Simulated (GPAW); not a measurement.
# TlBr: convergence and level of theory in optics, part 2 of 2

How far do the settings move the optical read-outs of TlBr?

GPAW 26.7.0; DFT, LDA, plane-wave PAW (GPAW data sets), scalar-relativistic, RPA, optical limit.

So far, electronic dielectric constant ε∞, mean over x, y and z (by symmetry where fewer were run): step 4 (dielectric function, RPA) 6.04.

### 8. Bootstrap kernel with scissors of 1.5 eV

The bootstrap kernel takes its long-range strength from the dielectric function itself, with no typed parameter.

This step: DFT, LDA, plane-wave PAW (GPAW data sets), scalar-relativistic, linear-response TDDFT with the bootstrap kernel, optical limit (GPAW 26.7.0).

File df.py:

```python
from gpaw.response.df import DielectricFunction

df = DielectricFunction('full.gpw', frequencies={'type': 'nonlinear', 'domega0': 0.03, 'omega2': 8},
                        ecut=80,
                        eta=0.1,
                        nbands=42,
                        eshift=1.5,
                        txt='df.txt')
for direction in ['x']:
    df.get_dielectric_function(xc='Bootstrap', direction=direction, filename=f'df_{direction}.csv')
```

On the command line:

```sh
> OMP_NUM_THREADS=1 python df.py
```

Numbers of over 12 decimals in the logs are rounded to 6 here.

Output:

```text
Using integrator: PointIntegrator
NonLinearFrequencyDescriptor(from 0.000 to 49.845 eV, 465 points)
Nonperiodic BCs:  [False False False]
Using integrator: PointIntegrator
NonLinearFrequencyDescriptor(from 0.000 to 49.845 eV, 465 points)
Nonperiodic BCs:  [False False False]

Calculating chi0 body with:
    Ground state adapter containing:
    Number of spins: 1
    Number of kpoints: 1000
    Number of irreducible kpoints: 56
    Number of completely occupied states: 10
    Number of partially occupied states: 10

    Linear response parametrization:
    q_c: [0.0, 0.0, 0.0]
[...]
Calculating chi0 optical extensions with:
    Ground state adapter containing:
    Number of spins: 1
    Number of kpoints: 1000
    Number of irreducible kpoints: 56
    Number of completely occupied states: 10
    Number of partially occupied states: 10

    Linear response parametrization:
    Number of frequency points: 465
    Planewave cutoff: 80.0
    Number of bands: 42
    Number of planewaves: 93
    Broadening (eta): 0.1
Integrating chi0 head and wings.

Symmetries of q_c:
    Direct symmetries (Uq -> q): 48
    Indirect symmetries (TUq -> q): 0
In total 48 allowed symmetries.

56 groups of equivalent kpoints. 94.400000% reduction.

Integral kind: spectral function wings
```

It took 8.6 s on 1 thread of Arm Neoverse V2, shared host; peak memory 0.4 GiB.

This step gave:

* electronic dielectric constant ε∞, mean over x, y and z (by symmetry where fewer were run): 5.610
* main peak of Im epsilon, first axis: 5.109 eV

The Im ε has structure finer than the step of the table below, so its rows give means over 0.5 eV, whole bins alone (the curve runs from 0 to 19.9 eV). Peaks (eV: height): base run 3.68: 8.50, 4.84: 12.4, 9.75: 2.72; bootstrap kernel with scissors of 1.5 eV 5.12: 14.8, 5.71: 12.3.

The runs together. Table of Im ε by photon energy; means over each step:

```tsv
photon energy (eV)	base run	bootstrap kernel with scissors of 1.5 eV
0.5	0.0311	0.0145
1.0	0.0805	0.0310
1.5	0.392	0.0525
2.0	0.661	0.0854
2.5	2.23	0.155
3.0	2.97	0.660
3.5	5.28	1.21
4.0	6.93	4.16
4.5	9.86	5.24
5.0	9.38	10.1
5.5	5.98	10.4
6.0	4.69	11.7
6.5	3.82	7.63
7.0	3.23	4.80
7.5	2.03	3.92
8.0	1.29	3.32
8.5	1.99	2.73
9.0	2.08	1.73
9.5	2.23	1.23
10.0	1.79	1.95
10.5	1.22	2.01
11.0	1.11	2.11
11.5	1.26	1.60
12.0	0.970	1.14
12.5	0.939	1.06
13.0	1.03	1.23
13.5	1.37	0.925
14.0	1.06	0.923
14.5	1.08	1.03
15.0	0.988	1.35
15.5	0.991	1.03
16.0	1.22	1.05
16.5	1.02	0.960
17.0	0.545	0.971
17.5	0.433	1.18
18.0	0.423	0.948
18.5	0.436	0.515
19.0	0.409	0.415
19.5	0.398	0.414
```

ε∞ goes from 6.04 to 5.61 and the main peak goes from 4.82 to 5.11 eV, at about the same cost with the bands' step included (this step alone took 8.6 s, against 8.7 s). Kernel and scissors change together here, so their effects are mixed.

### 9. Fewer bands

Transitions reach only as high as the empty bands summed, and the bands left out also lower the static response.

This step: DFT, LDA, plane-wave PAW (GPAW data sets), scalar-relativistic, RPA, optical limit (GPAW 26.7.0).

File df.py:

```python
from gpaw.response.df import DielectricFunction

df = DielectricFunction('full.gpw', frequencies={'type': 'nonlinear', 'domega0': 0.03, 'omega2': 8},
                        ecut=80,
                        eta=0.1,
                        nbands=20,
                        txt='df.txt')
for direction in ['x']:
    df.get_dielectric_function(xc='RPA', direction=direction, filename=f'df_{direction}.csv')
```

On the command line:

```sh
> OMP_NUM_THREADS=1 python df.py
```

Output:

```text
Using integrator: PointIntegrator
NonLinearFrequencyDescriptor(from 0.000 to 31.274 eV, 399 points)
Nonperiodic BCs:  [False False False]
Using integrator: PointIntegrator
NonLinearFrequencyDescriptor(from 0.000 to 31.274 eV, 399 points)
Nonperiodic BCs:  [False False False]

Calculating chi0 body with:
    Ground state adapter containing:
    Number of spins: 1
    Number of kpoints: 1000
    Number of irreducible kpoints: 56
    Number of completely occupied states: 10
    Number of partially occupied states: 10

    Linear response parametrization:
    q_c: [0.0, 0.0, 0.0]
[...]
Calculating chi0 optical extensions with:
    Ground state adapter containing:
    Number of spins: 1
    Number of kpoints: 1000
    Number of irreducible kpoints: 56
    Number of completely occupied states: 10
    Number of partially occupied states: 10

    Linear response parametrization:
    Number of frequency points: 399
    Planewave cutoff: 80.0
    Number of bands: 20
    Number of planewaves: 93
    Broadening (eta): 0.1
Integrating chi0 head and wings.

Symmetries of q_c:
    Direct symmetries (Uq -> q): 48
    Indirect symmetries (TUq -> q): 0
In total 48 allowed symmetries.

56 groups of equivalent kpoints. 94.400000% reduction.

Integral kind: spectral function wings
```

Elapsed: 5.6 s, on 1 thread; peak memory 0.37 GiB.

Numbers from this step:

```
electronic dielectric constant ε∞, mean over x, y and z (by symmetry where fewer were run) : 6.004
main peak of Im epsilon, first axis                                                        : 4.825 eV
```

The runs together. Im ε against photon energy; read off at these points:

```tsv
photon energy (eV)	base run	fewer bands
0.00	0	0
0.50	0.0306	0.0304
1.00	0.0768	0.0764
1.50	0.360	0.358
2.00	0.465	0.462
2.50	1.99	1.98
3.00	2.68	2.68
3.50	4.80	4.75
3.68	8.49	8.44
4.00	5.86	5.82
4.50	10.2	10.1
4.84	12.4	12.3
5.00	8.51	8.48
5.50	5.43	5.45
6.00	4.66	4.69
6.50	3.72	3.72
7.00	2.95	2.99
7.50	2.06	2.11
8.00	1.18	1.17
8.50	2.02	1.99
9.00	2.03	2.07
9.50	1.85	1.90
9.75	2.72	2.78
10.00	1.62	1.76
10.50	1.18	1.24
11.00	1.07	1.15
11.50	1.32	-
12.00	0.840	-
12.50	0.916	-
13.00	0.999	-
13.50	1.55	-
14.00	1.05	-
14.50	1.12	-
15.00	0.994	-
15.50	0.953	-
16.00	1.20	-
16.50	1.03	-
17.00	0.513	-
17.50	0.425	-
18.00	0.460	-
18.50	0.464	-
19.00	0.402	-
19.50	0.400	-
```

ε∞ goes from 6.04 to 6.00 and the main peak stays at 4.82 eV, at about the same cost with the bands' step included (this step alone took 5.6 s, against 8.7 s).

### 10. The ladder

Missteps, static runs and runs along another axis are left out of this table.

Times include the step that made the bands; memory is that of the last step alone.

Times are for 1 thread of Arm Neoverse V2, shared host. The runs compared:

```tsv
no.	run	electronic dielectric constant ε∞, mean over x, y and z (by symmetry where fewer were run)	main peak of Im epsilon, first axis (eV)	time	memory (GiB)
1	dielectric function, RPA	6.041	4.822	65 s	0.4
2	broadening, 0.3 eV	6.018	4.746	65 s	0.4
3	long-range kernel, α = 0.1 with scissors of 1.5 eV	5.015	6.307	65 s	0.4
4	bootstrap kernel with scissors of 1.5 eV	5.610	5.109	65 s	0.4
5	fewer bands	6.004	4.825	62 s	0.37
```

### 11. Results

| Property | Result |
| --- | --- |
| electronic dielectric constant ε∞, mean over x, y and z (by symmetry where fewer were run) (RPA) | 6.04 |
| main peak of Im epsilon, first axis | 4.82 eV |

What this shows: ε∞, missteps apart, moves most in “long-range kernel, α = 0.1 with scissors of 1.5 eV” (-17 %) and “bootstrap kernel with scissors of 1.5 eV” (-7 %). It changes by under 1 % in “fewer bands” and “broadening, 0.3 eV”. On the mesh the gap is 1.63 eV and the least direct gap 1.63 eV. Across the runs of step 10 the electronic dielectric constant ε∞, mean over x, y and z (by symmetry where fewer were run) runs from 5.02 (long-range kernel, α = 0.1 with scissors of 1.5 eV) to 6.04 (dielectric function, RPA). In the base spectrum excitons and phonon-assisted transitions are missing; LDA gaps are as a rule too small, which pulls the onset down and ε∞ up, while the missing spin-orbit coupling works the other way with such heavy atoms. Long-range and bootstrap kernels model the attraction of electron and hole only roughly. Spin-orbit coupling is left out although heavy atoms are present. The sum runs over mesh points, so small or evenly spaced maxima can still be ripples of the mesh.

[Machine, clock and banner lines and Python warnings are left out of the logs.]

[Logs are printed without paths, hosts, clocks, repeated set-up lines and the standing remarks that a program may print on its own settings, such as how far it seeks lower states.]

[Hosts, paths, dates, database ids (printed as entryN), source tags and the programs' standing remarks are cut or masked in the printed files.]
